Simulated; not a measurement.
## Starting-point dependence of the GW gap of Be3N2 (R3m)

How much of the starting functional survives in the G0W0 gap of Be3N2 (R3m)?

Calculated with an electronic-structure code; G0W0 on several functionals, plane waves, PAW.

Report form: the programs' logs are mostly left out.

In doubt: masses and optical values from hybrid runs of this build are listed as unsure (steps 3, 4), which bears on the screening that GW takes from such a start.

**1. Starting point**

The structure is trigonal, space group R3m (No. 160). Conventional cell: a = 2.840 Å, b = 2.840 Å, c = 14.599 Å, α = 90.00°, β = 90.00°, γ = 120.00°. Nearest to Be lie 3 N at 1.65 Å. Nearest to Be lie 4 N at 1.66 to 1.84 Å. Nearest to Be lie 4 N at 1.68 to 1.78 Å. N has 5 Be at 1.65 to 1.68 Å nearest. Nearest to N lie 6 Be at 1.78 to 1.84 Å. Farther neighbours and most contacts between anions are not listed.

The cell and positions are those that the Materials Project relaxed with its own functionals (PBE, PBE+U or r2SCAN), kept fixed.

**2. G0W0 on LDA**

Now the one-shot GW correction: screening in the RPA, then the self-energy of the levels asked for. This step takes PAW set soft_1 files.

This step: G0W0 on LDA, plane waves, PAW; PAW set soft_1.

The input, input.yaml:

```yaml
crystal:
  lattice:
    - [1.4198050555, 0.819724831, 4.8662156628]
    - [-1.4198050555, 0.819724831, 4.8662156628]
    - [0.0, -1.639449662, 4.8662156628]
  atoms:
    - { symbol: Be, position: [0.85900108, 0.85900108, 0.85900108] }
    - { symbol: Be, position: [0.31769456, 0.31769456, 0.31769456] }
    - { symbol: Be, position: [0.08880677, 0.08880677, 0.08880677] }
    - { symbol: "N", position: [0.20416268, 0.20416268, 0.20416268] }
    - { symbol: "N", position: [0.70843491, 0.70843491, 0.70843491] }
kpoints:
  mp_grid: { grid: [8, 8, 8] }
hamiltonian:
  xc: lda
  pseudopotentials: { kind: paw, paw: { folder: soft_1 }, xc_functional: pbe }
scf:
  occupations: { method: fixed }
gw:
  n_empty_bands: 125
  ecut_chi: 138
  qp_bands: [v2, c2]
  qp_kpoints: band_edges
  screening: { model: contour_deformation }
```

Run with:

```bash
> dft run input.yaml --threads 2 --pin off --max-ram 73728MiB --backend cuda --events-out ev --progress --plain --runs-dir out --devices 1 --max-vram 13GiB
```

The job ended after 52 s (1 × NVIDIA H100 80GB HBM3 (shared by 6 runs) with 2 threads of AMD EPYC 7R13 (Zen 3), shared host; peak memory 1.4 GiB).

This step gave:

* bands summed: 133
* RPA ε∞ on this mesh (eigenvalues): 4.387, 4.387, 4.881
* plane waves in the screening matrix: 129
* q-points in the mesh: 512
* G0W0 gap on the mesh: 4.183 eV
* k of the valence top: 0, 0, 0
* k of the conduction bottom: 0, -0.5, -0.5
* starting gap on the mesh: 2.703 eV
* Z at the valence top: 0.7969
* Z at the conduction bottom: 0.8375
* least direct G0W0 gap on the computed points: 5.271 eV

The gap on the mesh goes from 2.70 eV to 4.18 eV, a correction of +1.48 eV. Between the two edge states, bare exchange in place of the xc potential would open the gap by 8.52 eV, and correlation takes back 7.04 eV.

**3. G0W0 on HSE06**

The same correction from a different start measures what one shot leaves open.

This step: G0W0 on HSE06, plane waves, PAW; PAW set soft_1.

Edit input.yaml of step 2 so:

```diff
@@ -14,4 +14,4 @@
 hamiltonian:
-  xc: lda
-  pseudopotentials: { kind: paw, paw: { folder: soft_1 }, xc_functional: pbe }
+  xc: hse06
+  pseudopotentials: { kind: paw, paw: { folder: soft_1 } }
 scf:
```

The job ended after 2 min (1 × NVIDIA H100 80GB HBM3 (shared by 6 runs) with 2 threads; peak memory 2.2 GiB).

This step gave:

| Item | Value |
| --- | --- |
| bands summed | 133 |
| RPA ε∞ on this mesh (eigenvalues) | 3.751, 3.751, 4.063 |
| plane waves in the screening matrix | 129 |
| q-points in the mesh | 512 |
| G0W0 gap on the mesh | 4.691 eV |
| k of the valence top | 0, 0, 0 |
| k of the conduction bottom | 0, -0.5, -0.5 |
| starting gap on the mesh | 4.018 eV |
| Z at the valence top | 0.8220 |
| Z at the conduction bottom | 0.8577 |
| least direct G0W0 gap on the computed points | 5.803 eV |

Against the run with 8×8×8 mesh, 125 empty bands, screening to 138 eV, PAW set soft_1 files on LDA, the gap moves by +0.51 eV, while the start moved by +1.32 eV.

**4. G0W0 on PBE0**

This step: G0W0 on PBE0, plane waves, PAW; PAW set soft_1.

Edit input.yaml of step 3 so:

```diff
@@ -14,3 +14,3 @@
 hamiltonian:
-  xc: hse06
+  xc: pbe0
   pseudopotentials: { kind: paw, paw: { folder: soft_1 } }
```

It took 2.1 min on 1 × NVIDIA H100 80GB HBM3 (shared by 6 runs) with 2 threads; peak memory 2.2 GiB; 2.7 min of CPU time.

Numbers from this step:

```yaml
bands_summed: 133
rpa_eps_infinity_on_this_mesh_eigenvalues: 3.585, 3.585, 3.860
plane_waves_in_the_screening_matrix: 129
g0w0_gap_on_the_mesh: 4.867 eV
k_of_the_valence_top: 0, 0, 0
k_of_the_conduction_bottom: 0, -0.5, -0.5
starting_gap_on_the_mesh: 4.754 eV
least_direct_g0w0_gap_on_the_computed_points: 5.985 eV
```

Against the run with 8×8×8 mesh, 125 empty bands, screening to 138 eV, PAW set soft_1 files on HSE06, the gap moves by +0.18 eV, while the start moved by +0.74 eV.

**5. Side by side**

All on the 8×8×8 mesh with 125 empty bands and screening to 138 eV. Times are wall times on 1 × NVIDIA H100 80GB HBM3 (shared by 6 runs) with 2 threads of AMD EPYC 7R13 (Zen 3), shared host, good to a factor of about two.

```tsv
start	starting gap (eV)	shift (eV)	G0W0 gap (eV)	RPA ε∞ (harmonic mean)	Z (valence, conduction)	time
LDA	2.70	+1.48	4.18	4.54	0.80, 0.84	52 s
HSE06	4.02	+0.67	4.69	3.85	0.82, 0.86	2 min
PBE0	4.75	+0.11	4.87	3.67	0.83, 0.86	2.1 min
```

The parts of the quasiparticle energy at the two band edges (eV; QP = start + Σx + Σc − Vxc):

```tsv
run	edge	start	Σx	Σc	Vxc	Z	QP
LDA	valence top	7.72	-22.13	3.02	-18.41	0.80	7.03
LDA	conduction bottom	10.42	-6.81	-4.01	-11.62	0.84	11.21
HSE06	valence top	7.08	-22.15	2.79	-19.10	0.82	6.81
HSE06	conduction bottom	11.10	-6.50	-3.84	-10.74	0.86	11.50
PBE0	valence top	6.70	-22.16	2.69	-19.49	0.83	6.72
PBE0	conduction bottom	11.45	-6.49	-3.76	-10.39	0.86	11.59
```

For a hybrid start, Vxc holds its share of exact exchange.

**6. Results**

```
G0W0@LDA     : 4.18 eV (start 2.70 eV)
G0W0@HSE06   : 4.69 eV (start 4.02 eV)
G0W0@PBE0    : 4.87 eV (start 4.75 eV)
known limits : not at the basis limit
```

**Reading.** The starting gaps span 2.05 eV and the G0W0 gaps 0.68 eV. Between LDA and PBE0, 0.68 eV of the 2.05 eV survives, 33 %. PBE0 screens less than LDA (ε∞ 3.67 against 4.54). Of the 0.68 eV by which its G0W0 gap is higher, the correlation part gives +0.58 eV, and exchange with the one-particle terms, which follow the orbitals, +0.10 eV. The smallest correction, +0.11 eV, is on PBE0, the start nearest to reproducing itself. Bands and cutoff are finite, so the gap is not at the basis limit. The miss can reach some tenths of an eV and take either sign; the mesh is an error of its own.

[Paths, hosts, dates, memory and timing lines, banners, echoed tables and standing remarks are left out of the program output.]

[Logs are printed without paths, hosts, clocks, repeated set-up lines and the standing remarks that a program may print on its own settings, such as how far it seeks lower states.]

[Runs of the session that timed out or met a known fault of the program may be left out.]

[Cells called generated may have been cut or substituted from an entry of the Crystallography Open Database or the Materials Project.]

[Hosts, paths, dates, database ids (printed as entryN), source tags and the programs' standing remarks are cut or masked in the printed files.]
